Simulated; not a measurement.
# Charge state +1 of H_i (6-fold void) in NaZnF3 (Pnma), part 2 of 3

One charge state (+1) of a hydrogen interstitial in NaZnF3 (Pnma), run in a cell of 80 host atoms with 1 H put in.

Plane-wave PAW DFT, PBEsol; relaxation and single points of a defect supercell at fixed charge in a uniform background.

So far. Step 2 (Relaxing the atoms, PBEsol): Among the atoms that came to bonding distance: F65–H81 1.16 Å (from 1.89); F74–H81 1.14 Å (from 1.94).

### 3. Single point

Level of this step: plane-wave PAW DFT, PBEsol; single point of a charged defect supercell on the structure relaxed with PBEsol.

This run also reports how far each state near the gap is spread.

The input, qp1.point/input.yaml:

```yaml
crystal:
  checkpoint: "../qp1.relax.run"
  host: checkpoint
total_charge: 1
basis:
  ecutwfc: 420
  xc_grid: 2
hamiltonian:
  xc: pbesol
kpoints:
  mp_grid: { grid: [1, 1, 1] }
scf:
  occupations: { method: fixed }
  max_iter: 100
output:
  forces: true
  eigenvalues: true
  charged_corrections:
    epsilon: 2.34
    static_epsilon: [8.15, 14.76, 7.91]
    defect_position: [0.241095, 0.45083, 0.559345]
  eigenstates: { localisation: true }
  populations: true
  band_densities: [{ bands: [v1, v1] }, { bands: [c1, c1] }]
  write_density: true
  write_potential: true
  volumetric_format: npy
  elf: true
checkpoint:
  read: "../qp1.relax.run"
  write: "../qp1.point.run"
  compress: false
  write_wavefunctions: false
  write_every: 100000
```

Started as:

```sh
> dft run input.yaml --threads 4 --pin off --max-ram 6594MiB --backend cpu --events-out ev --progress --plain --runs-dir out
```

Numbers of over 12 decimals in the logs are rounded to 6 here.

Log:

```text
[...]
crystal.checkpoint: the structure is that of <dir>, a `relax` run, at its step 11: its result, under pbesol at a charge of 1 e; 81 atoms read, 0 with a starting moment; crystal.structure_sha256 for this input is
[...]
Crystal: 81 atoms, lattice volume = 936.794 Å³
Basis set: ecut = 420 eV, 18313 PW (Γ), exchange–correlation on 150×150×150 points (8 copies of the dense FFT grid, shifted against one another)
Bands: 417, of which v1, the nominal top of the filled ones, is band 336 counted from 1 (335 counted from 0)
Symmetry: 1 space group operations
[...]
k-points: 1
[...]
SCF iter   1: F=—  HF=-114615.880232 eV  |F-HF|=—  |Δ(HF+E_count)|=         —  Δρ=1.65e-6  dr2=4.10e-8  ethr=1.93e-11  ⟨swp⟩=3.0  Hψ=1019  notcnv=0
[...]
SCF iter   2: F=-114615.880232 eV  HF=-114615.880232 eV  |F-HF|=5.11e-9  |Δ(HF+E_count)|=   7.10e-9  Δρ=9.54e-7  dr2=1.95e-8  ethr=6.10e-12  ⟨swp⟩=7.0  Hψ=2259  notcnv=0
SCF 1 converged in 2 iterations: F = -114615.880232 eV  dr2 = 1.95e-8
[...]
SCF converged after 2 iterations
Free energy (F): -114615.880232 eV
[...]
Internal energy: -114615.880232 eV  (E = F + TS)
E sigma→0 (E₀):  -114615.880232 eV
Fermi energy:    3.430970 eV
[...]
--- Forces (eV/Å), atoms counted from 1 ---
  atom   1  Na    -0.00043627    -0.00274178     0.00024015
  atom   2  Na     0.00006860     0.00097937    -0.00003204
  [... 3 atoms left out ...]
  atom   6  Na     0.00261193    -0.00030047     0.00001338
  [... 7 atoms left out ...]
  atom  14  Na    -0.00037560    -0.00079494    -0.00138813
  [... 5 atoms left out ...]
  atom  20  Zn     0.00429557    -0.00658267    -0.00034467
  atom  21  Zn     0.00105964    -0.00552559     0.00466064
  [... 21 atoms left out ...]
  atom  43  F     -0.00438385    -0.00004131     0.00076813
  [... 6 atoms left out ...]
  atom  50  F     -0.00615544    -0.00025837    -0.00818494
  [... 2 atoms left out ...]
  atom  53  F     -0.00443389     0.00015234     0.00080679
  [... 11 atoms left out ...]
  atom  65  F     -0.00223097     0.00000297    -0.00922755
  [... 8 atoms left out ...]
  atom  74  F      0.01950147    -0.00031347     0.01556167
  [... 6 atoms left out ...]
  atom  81  H     -0.01461733    -0.00143967    -0.00168374
  max |Σ_I F_I| component: 3.01e-5 eV/Å
--- Charged-cell corrections in eV (Makov–Payne, q = +1.000 e, ε = 2.340 of the electrons, [8.150, 14.760, 7.910] with the ions) ---
[...]
E_corr1          = +0.908113  (monopole, q²α_M/2εL)
  F Makov-Payne    = n/a  (the rows are of the electrons' constant alone; dft place-levels tells what screens the charge)
[...]
--- Band table (eV) ---
[...]
--- Löwdin populations: 81 sites ---
  site symbol       q [e]
     0     Na      8.2390
     1     Na      8.2391
  [... 3 atoms left out ...]
     5     Na      8.2307
  [... 7 atoms left out ...]
    13     Na      8.2402
  [... 5 atoms left out ...]
    19     Zn     10.4554
    20     Zn     10.4560
  [... 21 atoms left out ...]
    42      F      7.7046
  [... 6 atoms left out ...]
    49      F      7.7024
  [... 2 atoms left out ...]
    52      F      7.7046
  [... 11 atoms left out ...]
    64      F      7.5459
  [... 8 atoms left out ...]
    73      F      7.5417
  [... 6 atoms left out ...]
    80      H      0.5859
  spilling = 0.004173 (of n_electrons = 672.000000)
--- Band densities, each state counted as filled ---
  window                                       electrons  max residual (eV)  cut levels
  bands: [v1, v1]                               2.000000            8.6e-10           0
  bands: [c1, c1]                               2.000000             2.1e-5           0
```

Wall time 8.9 s (4 threads of Arm Neoverse V2, shared host); peak memory 1.4 GiB; 33 s of CPU time.

From eigenstates.tsv, first k-point; energies on the run's zero. The participation number counts the atoms that a state is spread over, of 81; bands count from 0.

```
spin  band  energy (eV)  occupation  participation  largest share on  share
both   330        2.658        2.00           42.8              Zn23   0.05
both   331        3.212        2.00           20.0              Zn18   0.09
both   332        3.331        2.00           40.3              Zn23   0.04
both   333        3.384        2.00           45.8              Zn19   0.03
both   334        3.408        2.00           42.1              Zn29   0.04
both   335        3.431        2.00           27.1              Zn29   0.06
both   336        7.108        0.00           70.5              Zn20   0.03
both   337        9.634        0.00           26.2              Zn30   0.11
both   338        9.648        0.00           22.3              Zn20   0.12
both   339        9.707        0.00           26.0              Zn25   0.10
both   340        9.716        0.00           37.6              Zn21   0.07
```

Under PBEsol at the zone centre alone, the highest filled state is spread over 27 of 81 atoms, and the lowest empty one, 3.68 eV above it, is spread over 71 of 81 atoms.

Löwdin populations of the atoms near the centre, and their excess over far atoms of the same element, which can also hold differences between inequivalent host sites (the log counts sites from 0):

```
atom  distance from the centre (Å)  electrons  excess
 H81                          0.93      0.586       -
 F65                          1.50      7.546  -0.160
 F74                          1.52      7.542  -0.164
 F53                          1.95      7.705  -0.001
 F50                          1.98      7.702  -0.003
Zn21                          2.11     10.456   0.002
Na14                          2.18      8.240   0.002
Zn20                          2.67     10.455   0.001
```

Smooth density of the highest filled band in the ac plane at fractional y = 0.451, through the centre, with atoms of Na and F and H within 0.45 Å of it.

Ten steps, logarithmic in the rise over the least value, from '_' (0.00 Å⁻³) to '@' (0.18 Å⁻³), each cell a mean:
```
______________________________________________________________
......________________________________________________________
==##**::____________________________________________________..
**@@%%--____________________________....____________________..
--++==..__________________________..----..____________________
____________________________________....______________________
__________________________________________________..--::..____
________________________________________________::**%%##--____
________________________::::____________________::**@@##--____
________________________::::______________________::--::..____
______________________________________________________________
______________________________________________________________
______________________________________________________________
__________________________________..__________________________
______________________________..==##++..______________________
______________________________--##@@##--______________________
____----______________________::++**++::______________________
____::::________________________....__________________________
____________________..::..____________________________________
__________________::**##++..__________________________________
__________________--%%@@##::__________________________..::____
__________________..==++--..__________________________----..__
______________________________________________________....____
______________________________________________________________
```
Columns run along a (11.0 Å), rows up along c (11.0 Å). Atoms in or near the plane, at fractional coordinates: Na at (0.39, 0.85), Na at (0.88, 0.34), Na at (0.11, 0.09), Na at (0.62, 0.60), Na at (0.09, 0.67), F at (0.07, 0.87), F at (0.58, 0.37), F at (0.11, 0.32), F at (0.63, 0.83), F at (0.43, 0.64), F at (0.92, 0.13), F at (0.38, 0.17), F at (0.87, 0.68), H at (0.24, 0.49).

Smooth density of the lowest empty band in the ac plane at fractional y = 0.451, through the centre, with atoms of Na and F and H within 0.45 Å of it.

Values in units of 1e-3 Å⁻³, 13 rows by 16 columns, each cell a mean:
```
0.9 0.9 1.3 1.0 1.1 1.5 1.5 1.2 1.2 1.5 1.6 1.3 1.1 1.2 1.4 1.3
1.6 3.0 1.1 1.7 1.3 0.8 0.9 1.1 0.9 0.8 0.8 1.2 1.0 0.5 1.1 0.9
0.7 1.1 1.4 1.7 1.4 0.9 0.8 1.0 0.4 2.5 0.9 1.1 1.4 1.1 1.3 1.0
1.1 1.1 1.4 1.1 1.3 1.3 0.9 1.2 1.1 0.7 0.8 1.2 1.0 0.6 0.7 1.2
0.7 0.6 1.2 1.6 1.8 0.7 3.0 0.5 1.2 0.9 0.9 1.2 0.5 4.3 1.5 1.1
1.1 1.1 1.9 2.5 2.4 1.0 1.7 0.6 1.2 1.1 1.0 1.1 1.2 0.8 1.1 1.5
1.2 1.9 2.5 3.2 1.8 1.7 1.5 1.4 1.4 1.3 1.1 0.9 1.2 1.8 1.8 1.2
1.4 1.7 2.2 1.7 1.0 1.4 1.7 1.3 0.6 0.8 1.1 1.2 1.2 1.1 1.2 1.4
0.6 3.2 0.9 1.7 1.7 1.2 1.2 1.0 0.9 3.1 0.8 1.7 1.2 1.0 1.0 1.2
0.6 1.2 0.6 1.4 1.5 1.2 1.2 1.3 0.9 0.7 1.2 1.3 1.2 0.8 0.8 1.2
1.3 1.1 1.2 1.4 0.8 1.1 0.7 1.2 1.3 0.9 1.0 1.1 1.2 0.8 0.6 0.9
0.9 1.5 1.0 1.3 0.7 2.1 1.1 1.1 0.9 0.4 0.9 1.5 1.4 0.6 3.1 0.4
1.1 0.8 0.7 1.1 1.2 1.3 1.4 1.3 1.1 1.2 1.5 1.5 1.4 0.8 0.6 0.8
```
Columns run along a (11.0 Å), rows up along c (11.0 Å). Atoms in or near the plane, at fractional coordinates: Na at (0.39, 0.85), Na at (0.88, 0.34), Na at (0.11, 0.09), Na at (0.62, 0.60), Na at (0.09, 0.67), F at (0.07, 0.87), F at (0.58, 0.37), F at (0.11, 0.32), F at (0.63, 0.83), F at (0.43, 0.64), F at (0.92, 0.13), F at (0.38, 0.17), F at (0.87, 0.68), H at (0.24, 0.49).

Electrostatic potential energy in the ac plane at fractional y = 0.451, through the centre, with atoms of Na and F and H within 0.45 Å of it. With pseudopotentials it is smooth inside the atoms' cores, unlike the true potential.

Ten even steps from '_' (-33 eV) to '@' (10 eV), each cell a mean:
```
@@@@@@@@@@@@@@@@@@@@@@@@@@@@@@@@@@@@@@@@@@@@@@@@@@@@@@@@@@@@@@
@@@@@@@@@@@@@@@@@@@@%%%%%%@@@@@@@@@@@@@@@@@@@@@@@@%%%%%%@@@@@@
**::==%%@@@@@@@@@@%%++----##%%@@@@@@@@@@@@@@@@@@%%****##%%@@@@
--__..##@@@@@@@@@@##::____==%%@@@@%%==++%%@@@@@@%%****##%%@@@@
%%++**@@@@@@@@@@@@%%==..::**%%@@@@++__..**@@@@@@@@%%%%%%@@@@@@
@@@@@@@@@@@@@@@@@@@@%%##%%%%@@@@@@%%==++%%@@@@@@@@@@@@@@@@@@@@
@@%%%%%%@@@@@@@@@@@@@@@@@@@@@@@@@@@@@@@@@@@@@@@@@@@@%%%%@@@@@@
##++==**%%@@@@@@@@@@@@@@%%%%@@@@@@@@%%%%%%@@@@@@@@==__::%%@@@@
**::__==%%@@@@@@@@@@@@**....##@@@@##::..--##@@@@@@==__::%%@@%%
%%++==**%%@@@@@@@@@@@@**....##@@%%++______**@@@@@@%%##%%@@@@@@
@@%%%%%%@@@@@@@@@@@@@@@@%%%%@@@@@@##--..==%%@@@@@@@@@@@@@@@@@@
@@@@@@@@@@%%**++%%@@@@@@@@@@@@@@@@@@%%%%%%@@@@@@@@@@@@@@@@@@@@
@@@@@@@@@@%%==..##@@@@@@@@@@@@@@@@@@@@@@@@@@@@@@@@@@@@@@@@@@@@
@@@@@@@@@@@@%%##%%@@@@@@@@@@@@@@@@@@@@@@@@@@@@@@@@@@@@@@@@@@@@
@@@@@@@@@@@@@@@@@@%%%%%%%%@@@@@@**==**@@@@@@@@@@@@##++++##%%@@
@@@@****@@@@@@@@@@%%%%##%%@@@@%%::__::%%@@@@@@@@%%--____--%%@@
@@++__..**@@@@@@@@@@%%%%%%@@@@@@**==**@@@@@@@@@@%%==____==%%@@
@@##----%%@@@@@@@@@@@@@@@@@@@@@@@@@@@@@@@@@@@@@@@@%%####%%@@@@
@@@@@@@@@@@@@@@@@@@@@@@@@@@@@@@@@@@@@@@@@@@@@@@@@@@@@@@@@@@@@@
@@@@@@%%%%@@@@@@@@@@==::++@@@@@@%%%%##%%@@@@@@@@@@@@@@@@@@@@@@
@@%%++::==##@@@@@@%%..__--@@@@@@##==--++%%@@@@@@@@@@%%----##@@
@@**______++%%@@@@@@##**%%@@@@@@%%++--**%%@@@@@@@@@@##..__++@@
@@##::__::**@@@@@@@@@@@@@@@@@@@@@@%%%%%%@@@@@@@@@@@@@@****%%@@
@@%%######%%@@@@@@@@@@@@@@@@@@@@@@@@@@@@@@@@@@@@@@@@@@@@@@@@@@
```
Columns run along a (11.0 Å; values clipped at the 3rd and 97th percentile), rows up along c (11.0 Å). Atoms in or near the plane, at fractional coordinates: Na at (0.39, 0.85), Na at (0.88, 0.34), Na at (0.11, 0.09), Na at (0.62, 0.60), Na at (0.09, 0.67), F at (0.07, 0.87), F at (0.58, 0.37), F at (0.11, 0.32), F at (0.63, 0.83), F at (0.43, 0.64), F at (0.92, 0.13), F at (0.38, 0.17), F at (0.87, 0.68), H at (0.24, 0.49).

(Part 2 of 3 ends here.)

[Logs are printed without paths, hosts, clocks, repeated set-up lines and the standing remarks that a program may print on its own settings, such as how far it seeks lower states.]

[Hosts, paths, dates, database ids (printed as entryN), source tags and the programs' standing remarks are cut or masked in the printed files.]

[A defect's name tells the site on which it was built; relaxed atoms can leave that site.]

[For some hosts the program warned that the k-mesh of the response run may be too coarse for force constants and the static dielectric constant; such warnings are not shown here.]
